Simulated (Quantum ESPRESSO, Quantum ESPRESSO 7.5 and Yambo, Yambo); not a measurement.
**How the form of the self-energy moves the gap of CaO (Lime)**

How much does the gap of CaO (Lime) depend on the approximation to the self-energy?

Main program and level: Quantum ESPRESSO 7.5 and Yambo 5.3.0; PBE and many-body steps on it, plane waves.

## 1. The starting structure

It takes space group Fm-3m (No. 225, cubic). Conventional cell: a = 4.813 Å, b = 4.813 Å, c = 4.813 Å, α = 90.00°, β = 90.00°, γ = 90.00°. Nearest to Ca lie 6 O at 2.41 Å. O has 6 Ca at 2.41 Å nearest. Farther neighbours and most contacts between anions are not listed.

The cell and positions come from the Crystallography Open Database and are kept as given unless a step says otherwise.

## 2. Empty states on the mesh, 6×6×6 mesh, 336 bands

This step: Quantum ESPRESSO 7.5; DFT, PBE, plane waves, norm-conserving pseudopotentials.

The sums over transitions need many empty states on a uniform mesh; this step solves for them.

The input, pw.in:

```
&control
  calculation = 'nscf'
  prefix = 'x'
  outdir = 'o'
  pseudo_dir = 'pseudo'
/
&system
  ibrav = 0
  nat = 2
  ntyp = 2
  ecutwfc = 72.0
  nbnd = 336
  force_symmorphic = .true.
/
&electrons
  conv_thr = 1e-9
  electron_maxstep = 80
  diago_full_acc = .true.
  diago_thr_init = 5e-6
/
ATOMIC_SPECIES
  Ca 40.078 Ca.upf
  O 15.999 O.upf
CELL_PARAMETERS angstrom
  -0.0000000000 2.4065000000 2.4065000000
  2.4065000000 -0.0000000000 2.4065000000
  2.4065000000 2.4065000000 -0.0000000000
ATOMIC_POSITIONS crystal
  Ca 0.0000000000 0.0000000000 0.0000000000
  O 0.5000000000 0.5000000000 0.5000000000
K_POINTS automatic
  6 6 6 0 0 0
```

On the command line:

```console
OMP_NUM_THREADS=1 mpirun -n 4 pw.x -nk 4 -in pw.in > pw.out
```

The log of the run:

```text
Program PWSCF v.7.5 starts

     This program is part of the open-source Quantum ESPRESSO suite
     for quantum simulation of materials; please cite
         "P. Giannozzi et al., J. Phys.:Condens. Matter 21 395502 (2009);
         "P. Giannozzi et al., J. Phys.:Condens. Matter 29 465901 (2017);
         "P. Giannozzi et al., J. Chem. Phys. 152 154105 (2020);
     in publications or presentations arising from this work. More details at

     Atomic positions and unit cell read from directory:
     o/x.save/

     Message from routine setup:
[...]
k = 0.2357 0.2357-0.2357 (  1940 PWs)   bands (ev):

[...]
[... 30 further rows ...]
   288.0229 288.4757 289.9434 289.9434 290.5147 290.5147 290.8388 291.0828
   292.1700 292.2048 292.2048 292.6150 292.6150 293.2441 293.4394 293.4394

          k =-0.3536-0.3536 0.3536 (  1946 PWs)   bands (ev):

     [... further k-points ...]

     highest occupied, lowest unoccupied level (ev):     7.7451   11.4076

     XML data file, pseudopotentials, collected wavefunctions

=------------------------------------------------------------------------------=
   JOB DONE.
=------------------------------------------------------------------------------=
```

The job ended after 37 s (4 MPI ranks of Arm Neoverse V2, shared host; peak memory 0.46 GiB).

Numbers from this step:

* gap: 3.662 eV
* k of the valence top: 0, 0, 0
* k of the conduction bottom: 0, -0.5, -0.5
* least direct gap: 4.037 eV
* k points computed: 16
* lowest point of the top converged band, above the valence top: 284.5428 eV

On this mesh the gap is 3.662 eV.

The density comes from a self-consistent run that is not shown.

## 3. Conversion and set-up

This step: Yambo 5.3.0; conversion and set-up on PBE, plane waves, norm-conserving pseudopotentials.

The states are converted to the many-body program's format and the q mesh is built.

On the command line:

```console
(cd o/x.save; p2y > p2y.log; mv SAVE ../..); yambo > setup.log
```

The log of the run:

```text
 Yambo, version 5.3.0

 [02] CORE Variables Setup
 =========================

  [02.01] Unit cells
  ==================

  Cell kind             :  FCC
  Atoms in the cell     :  Ca  O
  number of Ca atoms    :  1
  number of O  atoms    :  1

  List of atomic masses
  Mass of Ca    :  40.07800
  Mass of O     :  15.99900

  List of atomic coordinates    : [cc]
  Ca1       :  0.000000  0.000000  0.000000  order 1
  O1       :  4.547626  4.547626  4.547626  order 2

  Alat factors          :  4.547626  4.547626  4.547626 [a.u.]
  Direct lattice volume :  188.0980 [a.u.]
[...]
Q [ 1]         [rlu]:  0.000000  0.000000  0.000000
 Q [ 2]         [rlu]: -0.17600E-17 -0.17600E-17  0.16667
 Q [ 3]         [rlu]: -0.60863E-18 -0.60863E-18  0.33333
[...]
Q [ 8]         [rlu]:  0.13869E-16  0.16667     -0.33333
 Q [ 9]         [rlu]:  0.60863E-18  0.16667     -0.16667
 Q [10]         [rlu]: -0.23925E-16  0.33333      0.33333
     [... 4 further rows ...]
 Q [15]         [rlu]:  0.166667  0.333333 -0.333333
 Q [16]         [rlu]:  0.166667 -0.500000 -0.333333

  [03.01] X indexes
  =================

   [03.01.01] Sigma indexes
   ========================

 [06] Game Over & Game summary
```

## 4. G0W0, Godby-Needs plasmon pole

Now the one-shot GW correction: screening in the RPA, then the self-energy of the levels asked for.

This step: G0W0 on PBE, plane waves, norm-conserving pseudopotentials.

The input, gw2.in:

```
HF_and_locXC
gw0
dyson
ppa
em1d
rim_cut
RandQpts= 1000000
RandGvec= 1 RL
EXXRLvcs= 72 Ry
VXCRLvcs= 288 Ry
Chimod= "HARTREE"
% BndsRnXp
 1 | 142 |
%
NGsBlkXp= 17 Ry
% LongDrXp
 1 | 1 | 1 |
%
% GbndRnge
 1 | 142 |
%
DysSolver= "n"
ExtendOut
PPAPntXp= 27.21138 eV
% QPkrange
 1 | 1 | 7 | 10 |
 13 | 13 | 7 | 10 |
%
```

On the command line:

```console
OMP_NUM_THREADS=1 mpirun -n 4 yambo -F gw2.in -J gw2 -C gw2 > gw2.log
```

The log of the run:

```text
 Yambo, version 5.3.0

 [02] CORE Variables Setup
 =========================

  [... cell, symmetries and grids as in the set-up ...]

  [02.05] Energies & Occupations
  ==============================

  [X] === General ===
  [X] Electronic Temperature                        :  0.000000  0.000000 [eV K]
  [X] Bosonic    Temperature                        :  0.000000  0.000000 [eV K]
  [X] Finite Temperature mode                       : no
  [X] El. density                                   :  0.57403E+24 [cm-3]
  [X] Fermi Level                                   :  7.745084 [eV]

  [X] === Gaps and Widths ===
  [X] Conduction Band Min                           :  3.662475 [eV]
  [X] Valence Band Max                              :  0.000000 [eV]
  [X] Filled Bands                                  :   8
  [X] Empty Bands                                   :     9   336
  [X] Direct Gap                                    :  4.036914 [eV]
  [X] Direct Gap localized at k                     :  13
  [X] Indirect Gap                                  :  3.662475 [eV]
  [X] Indirect Gap between kpts                     :   1  13
  [X] Last valence band width                       :  1.179441 [eV]
  [X] 1st conduction band width                     :  3.369635 [eV]

 [03] Transferred momenta grid and indexing
 ==========================================

 IBZ Q-points                                      :  16
 BZ  Q-points                                      :  216

 K/Q-points units:
 rlu = crystal or reduced units; cc = cartesian coordinates; iku = interal k-units

 Q [ 1]         [rlu]:  0.000000  0.000000  0.000000
 Q [ 2]         [rlu]: -0.17600E-17 -0.17600E-17  0.16667
 Q [ 3]         [rlu]: -0.60863E-18 -0.60863E-18  0.33333
 Q [ 4]         [rlu]:  0.13869E-16  0.13869E-16 -0.50000
 Q [ 5]         [rlu]: -0.11962E-16  0.16667      0.16667
 Q [ 6]         [rlu]:  0.20734E-17  0.16667      0.33333
 Q [ 7]         [rlu]: -0.31276E-16  0.16667      0.50000
 Q [ 8]         [rlu]:  0.13869E-16  0.16667     -0.33333
 Q [ 9]         [rlu]:  0.60863E-18  0.16667     -0.16667
 Q [10]         [rlu]: -0.23925E-16  0.33333      0.33333
     [... 4 further rows ...]
 Q [15]         [rlu]:  0.166667  0.333333 -0.333333
 Q [16]         [rlu]:  0.166667 -0.500000 -0.333333

 [04] Coloumb potential Random Integration (RIM)
 ===============================================

  [04.01] RIM initialization
  ==========================

  * Diagonal components only detected *

  8 x (sBL volume)        :  0.048842 [a.u.]
  sBZ random points       :  1000000
  Points outside the sBZ  :   7999624
  RL volume               :  1.318729 [a.u.]
  Integrated volume       :  1.318791 [a.u.]

  [04.02] RIM integrals
  =====================

  Gamma point sphere radius             :  0.066305 [a.u.]
  Points outside the sphere             :   799635
  [Int_sBZ(q=0) 1/q^2]*(Vol_sBZ)^(-1/3) =:  7.763403
                                 should be <:  7.795600

  Summary of Coulomb integrals for non-metallic bands |Q|[au] RIM/Bare

  Q [1] 0.100000E-4 0.995870 * Q [2] 0.199423 1.065611
  Q [5] 0.230273 1.062979 * Q [9] 0.325656 1.025346
  Q [6] 0.381865 1.019123 * Q [3] 0.398845 1.016899
  Q [10] 0.460547 1.013120 * Q [8] 0.501869 1.010302
  Q [14] 0.514907 1.010267 * Q [7] 0.564052 1.008526
  Q [4] 0.598268 1.007214 * Q [11] 0.598268 1.007619
  Q [12] 0.651312 1.006045 * Q [15] 0.681158 1.005570
  Q [13] 0.690820 1.005754 * Q [16] 0.728189 1.005199

 [WARNING] [Xp] User bands 1-142 break level degeneracy

 [05] Dipoles
 ============

  [05.01] Setup: observables and procedures
  =========================================

 [06] Dynamic Dielectric Matrix (PPA)
 ====================================

 [WR./gw2//ndb.pp]---------------------------------------------------------------
  Brillouin Zone Q/K grids (IBZ/BZ)                :   16  216   16  216
  RL vectors                                       :  2637 [WF]
  Coulomb cutoff potential                         : none
  Electronic Temperature                           :  0.000000 [K]
  Bosonic    Temperature                           :  0.000000 [K]
  PPA    diel. fun.  energies                      : Perdew, Burke & Ernzerhof(X)+Perdew, Burke & Ernzerhof(C)
  wavefunctions                                    : Perdew, Burke & Ernzerhof(X)+Perdew, Burke & Ernzerhof(C)
  Global Gauge                                     : length
  X matrix size                                    :  259
  X band range                                     :    1  142
  X e/h energy range                               : -1.000000 -1.000000 [eV]
  X Time ordering                                  : R
  X Hxc Kernel                                     : HARTREE
  X Drude frequency                                :  0.000000  0.000000
  X poles                                          :  100.0000 [o/o]
  RL vectors in the sum                            :  2637
  [r,Vnl] included                                 : yes
  Field direction                                  :  0.577350E-5  0.577350E-5  0.577350E-5
  BZ energy Double Grid                            : no
  BZ energy DbGd points                            : 0
  BZ Q point size factor                           : -1.000000
  X Optical Averaged directions                    : none

 [07] Local Exchange-Correlation + Non-Local Fock
 ================================================

 [VXC] Plane waves :  15593
 [EXS] Plane waves :  1989

 QP @ state[ 1 ] K range:  1  1
 QP @ state[ 1 ] b range:   7  10
 QP @ state[ 2 ] K range:  13  13
 QP @ state[ 2 ] b range:   7  10

 [xc] Functional : Perdew, Burke & Ernzerhof(X)+Perdew, Burke & Ernzerhof(C)
 [xc] LIBXC used to calculate xc functional
  PP Number of Atomic Species                      :  2
  NLCC RL compoments                               :  15593
  PP Number of Atomic Species                      :  2
  NLCC RL compoments                               :  15593

 [xc] E_xc :  -8.750691 [Ha]
      E_xc :  -17.50138 [Ry]

  Local XC kind (lXC) : Perdew, Burke & Ernzerhof(X)+Perdew, Burke & Ernzerhof(C)
  Non-Local XC kind (nlXC) : Hartree-Fock

  Corrections @ K [1] :  [eV]
 <7|nlXC|7> = -24.56472  0.15117E-16 <7|lXC|7> = -19.38763 -0.32472E-16
 <8|nlXC|8> = -24.56471  0.87350E-17 <8|lXC|8> = -19.38763  0.18071E-20
 <9|nlXC|9> = -6.461774 -0.33078E-18 <9|lXC|9> = -10.89252  0.94359E-16
 <10|nlXC|10> = -7.016213  0.83074E-19 <10|lXC|10> = -13.89969 -0.18885E-15

  Corrections @ K [13] :  [eV]
 <7|nlXC|7> = -24.25009 -0.81306E-17 <7|lXC|7> = -18.91591  0.37761E-15
 <8|nlXC|8> = -24.25001 -0.25249E-17 <8|lXC|8> = -18.91591 -0.28323E-15
 <9|nlXC|9> = -5.922964 -0.10002E-17 <9|lXC|9> = -11.42976  0.18873E-15
 <10|nlXC|10> = -8.847700 -0.34060E-18 <10|lXC|10> = -16.11193 -0.33878E-19

 [08] Dyson equation: Newton solver
 ==================================

  [08.01] G0W0 (W PPA)
  ====================

  [  GW  ] Bands range     :    1  142
  [GW/PPA] G damping       :  0.100000 [eV]

  QP @ state[ 1 ] K range:  1  1
  QP @ state[ 1 ] b range:   7  10
  QP @ state[ 2 ] K range:  13  13
  QP @ state[ 2 ] b range:   7  10

   Sc/G bands                                       :    1  142
   Sc/G damping                                     :  0.100000 ev
   Sc bands terminator                              : no
   Sx RL components                                 :  1989

   QP @ state[ 1 ] K range                          :  1  1
   QP @ state[ 1 ] b range                          :   7  10
   QP @ state[ 2 ] K range                          :  13  13
   QP @ state[ 2 ] b range                          :   7  10
   GF energies kind                                 : Perdew, Burke & Ernzerhof(X)+Perdew, Burke & Ernzerhof(C)
   GF WF`s kind                                     : Perdew, Burke & Ernzerhof(X)+Perdew, Burke & Ernzerhof(C)
   Xs energies kind                                 : Perdew, Burke & Ernzerhof(X)+Perdew, Burke & Ernzerhof(C)
   Xs WF`s kind                                     : Perdew, Burke & Ernzerhof(X)+Perdew, Burke & Ernzerhof(C)

 [11] Game Over & Game summary
```

Numbers from this step:

```yaml
g0w0_gap_on_the_points_computed: 5.811 eV
starting_gap_on_the_mesh: 3.662 eV
k_of_the_valence_top: 0, 0, 0
k_of_the_conduction_bottom: 0, -0.5, -0.5
least_direct_g0w0_gap_on_the_computed_points: 6.209 eV
z_at_the_valence_top: 0.7799
z_at_the_conduction_bottom: 0.8503
```

The gap on the mesh goes from 3.66 eV to 5.81 eV, a correction of +2.15 eV.

[end of part 1 of 2]

[Paths, hosts, dates, memory and timing lines, banners, echoed tables and standing remarks are left out of the program output.]

[Logs are printed without paths, hosts, clocks, repeated set-up lines and the standing remarks that a program may print on its own settings, such as how far it seeks lower states.]

[Runs of the session that timed out or met a known fault of the program may be left out.]

[Hosts, paths, dates, database ids (printed as entryN), source tags and the programs' standing remarks are cut or masked in the printed files.]
